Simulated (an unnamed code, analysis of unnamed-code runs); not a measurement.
# Can an added hole hop between Mn atoms in MnGeO3 (R-3)?

Aim: the energy barrier that a trapped hole meets when it moves from one Mn atom to another one nearby in MnGeO3 (R-3). The model is a cell of 80 host atoms.

Calculated with the unnamed code; plane-wave PAW DFT, PBEsol+U; relaxation of all atoms of a supercell at fixed charge in a uniform background; PAW set soft_1.

This is a report of a sequence of runs, with most program output left out.

## 1. The starting structure

The cell holds 80 atoms: 16 Mn, 16 Ge and 48 O. Its edges and angles: a = 11.229 Å, b = 11.229 Å, c = 11.229 Å, α = 53.3°, β = 53.3°, γ = 53.3°. It derives from MnGeO3 (space group R-3). Nearest the centre at fractional (0.068, 0.068, 0.318): O45 at 1.08 Å, Mn2 at 1.71 Å, O9 at 2.05 Å, Ge64 at 2.33 Å, O26 at 2.39 Å, O27 at 2.49 Å, Mn21 at 2.52 Å, Mn41 at 2.52 Å.

Hubbard terms: Mn d 4.5 eV. They were chosen, not fitted, to curb self-interaction in the shells named, the trial site's among them. The two sites are Mn21 and Mn41. The cell's shortest repeat is 10.1 Å. The host's moments were started antiferromagnetic in the unit cell, high spin; both sites carry the same spin direction.

## 2. The cell without the carrier

The neutral cell is relaxed first, from small random displacements, so that bond lengths and moments with the carrier can be set beside those of a relaxed cell without it.

File neutral.relax/input.yaml:

```yaml
crystal:
  lattice:
    - [5.0401609, 2.90993825, 9.60331119]
    - [-5.0401609, 2.90993825, 9.60331119]
    - [0.0, -5.81987651, 9.60331119]
  atoms:
    - { symbol: Mn, position: [0.317766, 0.317766, 0.317766], spin: 5.0 }
    - { symbol: Mn, position: [0.182234, 0.182234, 0.182234], spin: -5.0 }
    - { symbol: Ge, position: [0.07862, 0.07862, 0.07862] }
    - { symbol: Ge, position: [0.42138, 0.42138, 0.42138] }
    - { symbol: O, position: [0.478776, 0.10234, 0.280387] }
    - { symbol: O, position: [0.280387, 0.478776, 0.10234] }
    - { symbol: O, position: [0.10234, 0.280387, 0.478776] }
    - { symbol: O, position: [0.021224, 0.39766, 0.219613] }
[... 68 atom lines left out ...]
    - { symbol: O, position: [0.60234, 0.780387, 0.978776] }
    - { symbol: O, position: [0.521224, 0.89766, 0.719613] }
    - { symbol: O, position: [0.719613, 0.521224, 0.89766] }
    - { symbol: O, position: [0.89766, 0.719613, 0.521224] }
basis:
  ecutwfc: 420
  xc_grid: 2
hamiltonian:
  xc: pbesol
  hubbard:
    sites: [{ species: Mn, l: d, u_eff: 4.5 }]
    projectors: ortho-atomic
  pseudopotentials: { kind: paw, paw: { folder: soft_1 }, xc_functional: pbe }
kpoints:
  mp_grid: { grid: [1, 1, 1] }
magnetization:
  spin_polarized: true
  initial_magnetization: 0
  spin_locking: { lock_magnetization: hard }
scf:
  occupations: { method: fermi_dirac, width: 0.01 }
  max_iter: 120
  lower_state_search: "off"
output:
  forces: true
relax:
  f_tol: 0.02
  max_steps: 70
  random_displacement: { amplitude: 0.04, seed: 8947 }
checkpoint:
  write: "../neutral.relax.run"
  compress: false
  write_wavefunctions: true
  write_every: 100000
```

Command:

```console
$ dft run input.yaml --threads 32 --pin off --max-ram 84787MiB --backend cuda --events-out ev --progress --plain --runs-dir out --max-vram 78GiB
```

Elapsed: 4.6 s, on 1 × NVIDIA GB200 with 32 threads of Arm Neoverse V2, shared host; peak memory 1.7 GiB; 20 s of CPU time.

The largest displacement from an ideal site is 0.006 Å.

## 3. The hole on the first site

The nearest neighbour or neighbours of the site start displaced and the site's starting moment is changed by the carrier's spin, since a carrier doesn't trap itself in the undistorted lattice.

File A.relax/input.yaml:

```yaml
crystal:
  lattice:
    - [5.0401609, 2.90993825, 9.60331119]
    - [-5.0401609, 2.90993825, 9.60331119]
    - [0.0, -5.81987651, 9.60331119]
  atoms:
    - { symbol: Mn, position: [0.317735, 0.318279, 0.317214], spin: 5.0 }
    - { symbol: Mn, position: [0.182595, 0.182866, 0.181953], spin: -5.0 }
    - { symbol: Ge, position: [0.07874, 0.079104, 0.078356] }
    - { symbol: Ge, position: [0.421527, 0.421897, 0.420749] }
    - { symbol: O, position: [0.478921, 0.102588, 0.280159] }
    - { symbol: O, position: [0.280708, 0.479459, 0.10164] }
    - { symbol: O, position: [0.10218, 0.281048, 0.478494] }
    - { symbol: O, position: [0.021349, 0.398415, 0.219119] }
[... 68 atom lines left out ...]
    - { symbol: O, position: [0.602195, 0.781041, 0.978319] }
    - { symbol: O, position: [0.521255, 0.89862, 0.718997] }
    - { symbol: O, position: [0.719762, 0.521675, 0.897447] }
    - { symbol: O, position: [0.898008, 0.720027, 0.520946] }
total_charge: 1
basis:
  ecutwfc: 420
  xc_grid: 2
hamiltonian:
  xc: pbesol
  hubbard:
    sites: [{ species: Mn, l: d, u_eff: 4.5 }]
    projectors: ortho-atomic
  pseudopotentials: { kind: paw, paw: { folder: soft_1 }, xc_functional: pbe }
kpoints:
  mp_grid: { grid: [1, 1, 1] }
magnetization:
  spin_polarized: true
  initial_magnetization: -1
  spin_locking: { lock_magnetization: hard }
scf:
  occupations: { method: fermi_dirac, width: 0.01 }
  max_iter: 120
  lower_state_search: "off"
output:
  forces: true
relax:
  f_tol: 0.015
  max_steps: 70
  escape_saddle: false
checkpoint:
  write: "../A.relax.run"
  compress: false
  write_wavefunctions: true
  write_every: 100000
```

Elapsed: 9.3 s, on 1 × NVIDIA GB200 with 32 threads; peak memory 1.7 GiB; 43 s of CPU time.

Relaxation path:

| step | energy less that of the first step (eV) | largest force component (eV/Å) |
| --- | --- | --- |
| 1 | 0.0000 | 1.0586 |
| 2 | -0.2486 | 0.4335 |
| 3 | -0.3086 | 0.2772 |
| 4 | -0.3384 | 0.2267 |
| 5 | -0.3509 | 0.1212 |
| 6 | -0.3572 | 0.0391 |
| 7 | -0.3583 | 0.0215 |
| 8 | -0.3585 | 0.0138 |

The atoms that moved most (Å):

| atom | dx | dy | dz | length |
| --- | --- | --- | --- | --- |
| Mn21 | 0.034 | 0.016 | 0.114 | 0.120 |
| O26 | 0.067 | -0.079 | -0.011 | 0.104 |
| O9 | -0.076 | 0.021 | 0.053 | 0.095 |
| O19 | 0.019 | -0.045 | 0.075 | 0.090 |
| O40 | -0.014 | 0.034 | -0.075 | 0.083 |
| O67 | -0.017 | 0.013 | -0.080 | 0.083 |
| O35 | -0.044 | 0.039 | -0.056 | 0.081 |
| O68 | 0.002 | 0.071 | 0.030 | 0.077 |

The moves above count from the input, in which the site's nearest neighbours were already displaced; the distances below compare with the cell without the carrier.

Distances from Mn21 without and with the hole:

| atom | without (Å) | with (Å) |
| --- | --- | --- |
| O26 | 2.09 | 1.96 |
| O25 | 2.09 | 2.06 |
| O40 | 2.35 | 2.08 |
| O27 | 2.09 | 2.10 |
| O68 | 2.35 | 2.21 |
| O9 | 2.35 | 2.28 |

The largest changes of the moments are -0.54 μB on Mn21, -0.10 μB on O26 and -0.09 μB on O40. The largest part sits on the chosen site.

## 4. The hole on the second site

The same start is made on the second site, to get the end of the hop.

File B.relax/input.yaml:

```yaml
crystal:
  lattice:
    - [5.0401609, 2.90993825, 9.60331119]
    - [-5.0401609, 2.90993825, 9.60331119]
    - [0.0, -5.81987651, 9.60331119]
  atoms:
    - { symbol: Mn, position: [0.317735, 0.318279, 0.317214], spin: 5.0 }
    - { symbol: Mn, position: [0.182595, 0.182866, 0.181953], spin: -5.0 }
[... 6 atom lines left out ...]
    - { symbol: O, position: [0.219518, 0.021766, 0.39763] }
[... 16 atom lines left out ...]
    - { symbol: O, position: [0.280688, 0.97926, 0.101611] }
    - { symbol: O, position: [0.102113, 0.781083, 0.478593] }
[... 17 atom lines left out ...]
    - { symbol: O, position: [0.971455, 0.112719, 0.281929] }
[... 18 atom lines left out ...]
    - { symbol: Ge, position: [0.92141, 0.921837, 0.42108] }
[... 15 atom lines left out ...]
    - { symbol: O, position: [0.898008, 0.720027, 0.520946] }
total_charge: 1
basis:
  ecutwfc: 420
  xc_grid: 2
hamiltonian:
  xc: pbesol
  hubbard:
    sites: [{ species: Mn, l: d, u_eff: 4.5 }]
    projectors: ortho-atomic
  pseudopotentials: { kind: paw, paw: { folder: soft_1 }, xc_functional: pbe }
kpoints:
  mp_grid: { grid: [1, 1, 1] }
magnetization:
  spin_polarized: true
  initial_magnetization: -1
  spin_locking: { lock_magnetization: hard }
scf:
  occupations: { method: fermi_dirac, width: 0.01 }
  max_iter: 120
  lower_state_search: "off"
output:
  forces: true
relax:
  f_tol: 0.015
  max_steps: 70
  escape_saddle: false
checkpoint:
  write: "../B.relax.run"
  compress: false
  write_wavefunctions: true
  write_every: 100000
```

Elapsed: 8.8 s, on 1 × NVIDIA GB200 with 32 threads; peak memory 1.6 GiB.

Distances from Mn41 without and with the hole:

| atom | without (Å) | with (Å) |
| --- | --- | --- |
| O45 | 2.09 | 1.96 |
| O47 | 2.09 | 2.06 |
| O69 | 2.35 | 2.08 |
| O46 | 2.09 | 2.11 |
| O60 | 2.35 | 2.22 |
| O8 | 2.35 | 2.27 |

The largest changes of the moments are -0.54 μB on Mn41, -0.10 μB on O45 and -0.09 μB on O69. The largest part sits on the chosen site.

## 5. Points on the line between the two structures

All atoms move on the straight line between the two relaxed structures, 3.10 amu^1/2 Å long in mass-weighted terms. Each point starts from the state of the point before, once from either end, so that both localised states can be followed; the midpoint is also started with the carrier shared.

File A.x0500/input.yaml:

```yaml
crystal:
  lattice:
    - [5.0401609, 2.90993825, 9.60331119]
    - [-5.0401609, 2.90993825, 9.60331119]
    - [0.0, -5.81987651, 9.60331119]
  atoms:
    - { symbol: Mn, position: [0.318052, 0.319147, 0.316772], spin: 5.0 }
    - { symbol: Mn, position: [0.184281, 0.184681, 0.179622], spin: -5.0 }
[... 6 atom lines left out ...]
    - { symbol: O, position: [0.22013, 0.021319, 0.395631] }
[... 16 atom lines left out ...]
    - { symbol: O, position: [0.27959, 0.971949, 0.112303] }
    - { symbol: O, position: [0.10372, 0.783905, 0.474901] }
[... 17 atom lines left out ...]
    - { symbol: O, position: [0.968462, 0.111914, 0.282581] }
[... 18 atom lines left out ...]
    - { symbol: Ge, position: [0.919034, 0.922996, 0.422934] }
[... 15 atom lines left out ...]
    - { symbol: O, position: [0.898027, 0.720379, 0.521316] }
total_charge: 1
basis:
  ecutwfc: 420
  xc_grid: 2
hamiltonian:
  xc: pbesol
  hubbard:
    sites: [{ species: Mn, l: d, u_eff: 4.5 }]
    projectors: ortho-atomic
  pseudopotentials: { kind: paw, paw: { folder: soft_1 }, xc_functional: pbe }
kpoints:
  mp_grid: { grid: [1, 1, 1] }
magnetization:
  spin_polarized: true
  initial_magnetization: -1
  spin_locking: { lock_magnetization: hard }
scf:
  occupations: { method: fermi_dirac, width: 0.01 }
  max_iter: 120
  lower_state_search: "off"
output:
  forces: true
  eigenvalues: true
  eigenstates: { localisation: true }
  write_density: true
  write_potential: true
  volumetric_format: npy
checkpoint:
  read: "../A.x0375.run"
  write: "../A.x0500.run"
  compress: false
  write_wavefunctions: true
  write_every: 100000
```

The job ended after 4.1 s (1 × NVIDIA GB200 with 32 threads; peak memory 1.4 GiB; 16 s of CPU time).

States next to the filling edge at the first k-point, on the run's own zero (eigenstates.tsv). The participation number counts the atoms that a state is spread over, of 80; bands count from 0.

| spin | band | energy (eV) | occupation | participation | largest share on | share |
| --- | --- | --- | --- | --- | --- | --- |
| down | 370 | 9.611 | 1.00 | 21.5 | Mn32 | 0.14 |
| down | 371 | 9.628 | 1.00 | 25.8 | Mn2 | 0.11 |
| down | 372 | 9.647 | 1.00 | 28.3 | Mn12 | 0.09 |
| down | 373 | 9.653 | 1.00 | 21.5 | Mn42 | 0.10 |
| down | 374 | 9.670 | 1.00 | 19.1 | Mn42 | 0.11 |
| down | 375 | 9.681 | 1.00 | 21.1 | Mn32 | 0.13 |
| down | 376 | 12.021 | 0.00 | 78.4 | Mn72 | 0.02 |
| down | 377 | 13.903 | 0.00 | 61.2 | Ge73 | 0.05 |
| down | 378 | 14.083 | 0.00 | 12.8 | Mn41 | 0.18 |
| down | 379 | 14.257 | 0.00 | 9.2 | Mn41 | 0.30 |
| down | 380 | 14.285 | 0.00 | 10.3 | Mn21 | 0.29 |
| up | 370 | 9.635 | 1.00 | 23.6 | Mn11 | 0.10 |
| up | 371 | 9.654 | 1.00 | 23.6 | Mn71 | 0.10 |
| up | 372 | 9.656 | 1.00 | 14.9 | Mn71 | 0.18 |
| up | 373 | 9.663 | 1.00 | 15.6 | Mn11 | 0.16 |
| up | 374 | 9.816 | 0.68 | 13.1 | Mn21 | 0.17 |
| up | 375 | 9.831 | 0.33 | 12.9 | Mn41 | 0.17 |
| up | 376 | 12.035 | 0.00 | 78.2 | Ge73 | 0.02 |
| up | 377 | 13.940 | 0.00 | 70.6 | Ge34 | 0.03 |
| up | 378 | 14.397 | 0.00 | 32.4 | Ge73 | 0.09 |
| up | 379 | 14.413 | 0.00 | 26.2 | Ge34 | 0.09 |
| up | 380 | 14.435 | 0.00 | 35.0 | Mn32 | 0.06 |

Free energies from the first end:

| started from | fraction | energy (eV) | moment change on Mn21 (μB) | on Mn41 (μB) |
| --- | --- | --- | --- | --- |
| first site | 0 | 0.000 | -0.54 | 0.00 |
| first site | 0.125 | 0.017 | -0.48 | -0.02 |
| first site | 0.25 | 0.055 | -0.40 | -0.07 |
| first site | 0.375 | 0.081 | -0.30 | -0.14 |
| first site | 0.5 | 0.090 | -0.21 | -0.22 |
| first site | 0.625 | 0.082 | -0.13 | -0.30 |
| second site | 0.875 | 0.017 | -0.01 | -0.49 |
| second site | 0.75 | 0.055 | -0.06 | -0.40 |
| second site | 0.625 | 0.082 | -0.13 | -0.30 |
| second site | 0.5 | 0.090 | -0.21 | -0.22 |
| second site | 0.375 | 0.081 | -0.30 | -0.14 |
| shared | 0.5 | 0.090 | -0.21 | -0.22 |
| second site | 1 | 0.000 | -0.01 | -0.54 |

## 6. Summary of results

```
distance of the two sites without the carrier : 5.04 Å
```

What this shows: The highest point of the line lies 0.09 eV above the first end, but there the hole is shared along a chain of sites and their images, so this is no barrier of a single pair, which may be higher, and the image-charge term need not cancel. The second site lies about half a repeat away: the first meets it and its image at 5.04 and 5.04 Å, so the cell models a chain, and nothing is concluded on the coupling of a single pair. A shorter hop, 3.05 Å to Mn2 (opposite spin), was not computed. No run compares the localised hole with one spread in the band, so its binding is unknown. The magnetic order was assumed and need not be the ground state. The total moment is locked, so a carrier of the other spin direction was not tried. The program's search for lower electronic states was switched off in all runs, so that each state is followed; none is shown to be the lowest at its structure. No image-charge correction is applied; it nearly cancels along the line while the charge stays localised. Keep in mind: sampling at the zone centre alone can move energies of charged and open-shell states by tenths of an eV or more in cells of this size; gap and trapping depend on the U chosen (Mn d 4.5 eV).

[Logs are printed without paths, hosts, clocks, repeated set-up lines and the standing remarks that a program may print on its own settings, such as how far it seeks lower states.]

[Hosts, paths, dates, database ids (printed as entryN), source tags and the programs' standing remarks are cut or masked in the printed files.]
